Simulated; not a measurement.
# ZrO2 (Cubic zirconia): what the settings do to the optical spectrum, part 2 of 2

Aim: to see which settings the spectrum of ZrO2 (Cubic zirconia) depends on, and what each costs. The cell comes from an older database entry, whose edges can differ from later determinations, mostly by under a per cent.

DFT, PBE, plane-wave PAW, default files, scalar-relativistic, independent-particle optical response without local fields.

So far. Step 5 (Scissors of 1.2 eV): ε∞ goes from 5.90 to 5.27, the least direct gap goes from 3.84 to 5.04 eV, the onset goes from 3.85 to 5.04 eV and the main peak goes from 8.65 to 9.85 eV, at about the same cost.

The database entry behind the starting cell differs from later determinations by our own check (about 0.5 % short), so it need not match the best structure at ambient conditions.

## 6. Scissors of 1.6 eV (continued)

The runs together. Table of Im ε by photon energy; read off at these points:

| photon energy (eV) | base run | scissors of 1.6 eV |
| --- | --- | --- |
| 3.50 | 0 | 0 |
| 4.00 | 1.38 | 0 |
| 4.50 | 3.60 | 0 |
| 5.00 | 3.93 | 0 |
| 5.50 | 5.02 | 0.395 |
| 6.00 | 5.07 | 3.74 |
| 6.50 | 5.80 | 3.80 |
| 7.00 | 6.90 | 5.06 |
| 7.50 | 10.3 | 4.78 |
| 8.00 | 12.1 | 5.77 |
| 8.20 | 12.3 | 5.78 |
| 8.50 | 10.9 | 6.07 |
| 8.65 | 12.5 | 7.53 |
| 9.00 | 7.43 | 9.78 |
| 9.50 | 4.89 | 12.0 |
| 10.00 | 4.45 | 11.3 |
| 10.25 | 3.87 | 12.5 |
| 10.50 | 4.00 | 8.88 |
| 10.60 | 4.50 | 7.43 |
| 11.00 | 3.48 | 5.20 |
| 11.50 | 2.20 | 4.41 |
| 12.00 | 1.57 | 3.48 |
| 12.50 | 1.04 | 3.79 |
| 13.00 | 0.402 | 2.36 |
| 13.50 | 0.300 | 1.55 |
| 14.00 | 0.412 | 1.26 |

ε∞ goes from 5.90 to 5.10, the least direct gap goes from 3.84 to 5.44 eV, the onset goes from 3.85 to 5.44 eV and the main peak goes from 8.65 to 10.3 eV, at about the same cost.

## 7. Scissors of 2 eV

input.yaml

```yaml
crystal:
  lattice:
    - [0.0, 2.535, 2.535]
    - [2.535, 0.0, 2.535]
    - [2.535, 2.535, 0.0]
  atoms:
    - { symbol: Zr, position: [0.0, 0.0, 0.0] }
    - { symbol: O, position: [0.75, 0.75, 0.75] }
    - { symbol: O, position: [0.25, 0.25, 0.25] }
kpoints:
  mp_grid: { grid: [8, 8, 8] }
scf:
  occupations: { method: fixed }
hamiltonian:
  xc: pbe
  pseudopotentials: { kind: paw }
output:
  optics:
    e_range: [0, 14]
    de: 0.05
    sigma: 0.1
    scissors: 2.0
    nscf_kmesh: { grid: [8, 8, 8] }
    bands: { spectra_wanted_up_to: 14 }
```

Run with:

```sh
> dft run input.yaml --threads 4 --pin off --max-ram 8192MiB --backend cpu --events-out ev --progress --plain --runs-dir out
```

Numbers of over 12 decimals in the logs are rounded to 6 here.

The program printed:

```text
[...]
Crystal: 3 atoms, lattice volume = 32.581 Å³
Basis set: ecut = 420 eV, 609 PW (Γ)
Bands: 16, of which v1, the nominal top of the filled ones, is band 12 counted from 1 (11 counted from 0)
[...]
k-points: 29 of 512
[...]
SCF 1 converged in 8 iterations: F = -5323.801809 eV  dr2 = 8.16e-13
[...]
SCF converged after 8 iterations
Free energy (F): -5323.801809 eV
[...]
Fermi energy:    12.345567 eV
[...]
(head of the table of spectra)
# eps_inf(xx yy zz) = 4.942171 4.942171 4.942171
# eps_inf_bands = all
# eps_inf_summed_bands(xx yy zz) = 4.802123 4.802123 4.802123
# eps_inf_completed(xx yy zz) = 4.942171 4.942171 4.942171
# k_sum = mesh_cells
# eps2_relative_error = 0.0019
# eps_inf_relative_error = 0.0041
# f_sum_n_eff(xx yy zz) = 15.327077 15.327077 15.327077 of n_electrons = 24.000000
# f_sum_n_eff_momentum_only(xx yy zz) = 14.702429 14.702429 14.702429
# n_bands = 24
# n_bands_set_by = photon_energy
# valid_up_to_ev = 22.211848
# evaluated_top_ev = 76.600000
# all_electron_strengths = true
# band_completion = completed
# lanczos_steps = 8
# wanted_up_to_ev = 14.000000
# change_inside_cells = 0.0005 (estimated)
```

Elapsed: 2.8 s, on 4 threads of Intel Xeon Platinum 8375C at 2.90GHz (Ice Lake), shared host; peak memory 0.64 GiB; 9.4 s of CPU time.

Read-outs, printed or worked out from the files:

```
electronic dielectric constant ε∞, mean over x, y and z (by symmetry where fewer were run) : 4.942
absorption onset, first axis (α over 10⁴ cm⁻¹, or the direct gap if that lies higher)      : 5.844 eV
main peak of Im epsilon, first axis                                                        : 10.65 eV
least direct gap on the mesh                                                               : 5.844 eV
spectra valid up to                                                                        : 22.21 eV
```

The runs together. Im ε against photon energy; read off at these points:

| photon energy (eV) | base run | scissors of 2 eV |
| --- | --- | --- |
| 3.500 | 0 | 0 |
| 3.750 | 0.00464 | 0 |
| 4.000 | 1.38 | 0 |
| 4.250 | 3.21 | 0 |
| 4.500 | 3.60 | 0 |
| 4.750 | 3.59 | 0 |
| 5.000 | 3.93 | 0 |
| 5.250 | 4.66 | 0 |
| 5.500 | 5.02 | 0 |
| 5.750 | 4.69 | 0.00464 |
| 6.000 | 5.07 | 1.38 |
| 6.250 | 5.74 | 3.21 |
| 6.500 | 5.80 | 3.60 |
| 6.750 | 5.78 | 3.59 |
| 7.000 | 6.90 | 3.93 |
| 7.250 | 9.31 | 4.66 |
| 7.500 | 10.3 | 5.02 |
| 7.750 | 10.6 | 4.69 |
| 8.000 | 12.1 | 5.07 |
| 8.200 | 12.3 | 5.67 |
| 8.250 | 12.3 | 5.74 |
| 8.500 | 10.9 | 5.80 |
| 8.650 | 12.5 | 5.77 |
| 8.750 | 11.4 | 5.78 |
| 9.000 | 7.43 | 6.90 |
| 9.250 | 5.75 | 9.31 |
| 9.500 | 4.89 | 10.3 |
| 9.750 | 4.44 | 10.6 |
| 10.000 | 4.45 | 12.1 |
| 10.250 | 3.87 | 12.3 |
| 10.500 | 4.00 | 10.9 |
| 10.600 | 4.50 | 12.1 |
| 10.650 | 4.48 | 12.5 |
| 10.750 | 4.20 | 11.4 |
| 11.000 | 3.48 | 7.43 |
| 11.250 | 2.70 | 5.75 |
| 11.500 | 2.20 | 4.89 |
| 11.750 | 1.70 | 4.44 |
| 12.000 | 1.57 | 4.45 |
| 12.250 | 1.48 | 3.87 |
| 12.500 | 1.04 | 4.00 |
| 12.750 | 0.666 | 4.20 |
| 13.000 | 0.402 | 3.48 |
| 13.250 | 0.308 | 2.70 |
| 13.500 | 0.300 | 2.20 |
| 13.750 | 0.336 | 1.70 |
| 14.000 | 0.412 | 1.57 |

ε∞ goes from 5.90 to 4.94, the least direct gap goes from 3.84 to 5.84 eV, the onset goes from 3.85 to 5.84 eV and the main peak goes from 8.65 to 10.7 eV, at about the same cost.

## 8. Runs side by side

Times are for 4 threads of Intel Xeon Platinum 8375C at 2.90GHz (Ice Lake), shared host. Results by setting:

| no. | run | least direct gap on the mesh (eV) | absorption onset, first axis (α over 10⁴ cm⁻¹, or the direct gap if that lies higher) (eV) | electronic dielectric constant ε∞, mean over x, y and z (by symmetry where fewer were run) | main peak of Im epsilon, first axis (eV) | time | memory (GiB) |
| --- | --- | --- | --- | --- | --- | --- | --- |
| 1 | spectrum | 3.844 | 3.855 | 5.902 | 8.655 | 3.1 s | 0.64 |
| 2 | scissors of 0.4 eV | 4.244 | 4.252 | 5.668 | 9.055 | 3.2 s | 0.65 |
| 3 | scissors of 0.8 eV | 4.644 | 4.648 | 5.459 | 9.455 | 3.1 s | 0.64 |
| 4 | scissors of 1.2 eV | 5.044 | 5.044 | 5.270 | 9.855 | 2.9 s | 0.63 |
| 5 | scissors of 1.6 eV | 5.444 | 5.444 | 5.099 | 10.25 | 2.8 s | 0.63 |
| 6 | scissors of 2 eV | 5.844 | 5.844 | 4.942 | 10.65 | 2.8 s | 0.64 |

## 9. What came out

| Property | Result |
| --- | --- |
| electronic dielectric constant ε∞, mean over x, y and z (by symmetry where fewer were run) (independent particles) | 5.90 |
| absorption onset, first axis (α over 10⁴ cm⁻¹, or the direct gap if that lies higher) | 3.85 eV |
| main peak of Im epsilon, first axis | 8.65 eV |

In words: ε∞ moves most in “scissors of 2 eV” (-16 %), “scissors of 1.6 eV” (-14 %) and “scissors of 1.2 eV” (-11 %). Absorption passes 10⁴ cm⁻¹ from the direct gap on, 3.84 eV, in the ultraviolet, so the visible is passed. Across the runs of step 8 the least direct gap on the mesh runs from 3.84 eV (spectrum) to 5.84 eV (scissors of 2 eV). Excitons and phonon-assisted transitions are missing, and so are local fields; PBE gaps are as a rule too small, which pulls the onset down and ε∞ up. In the base run ε includes the program's bounded estimate of what the bands above those summed add.

[Logs are printed without paths, hosts, clocks, repeated set-up lines and the standing remarks that a program may print on its own settings, such as how far it seeks lower states.]

[Hosts, paths, dates, database ids (printed as entryN), source tags and the programs' standing remarks are cut or masked in the printed files.]
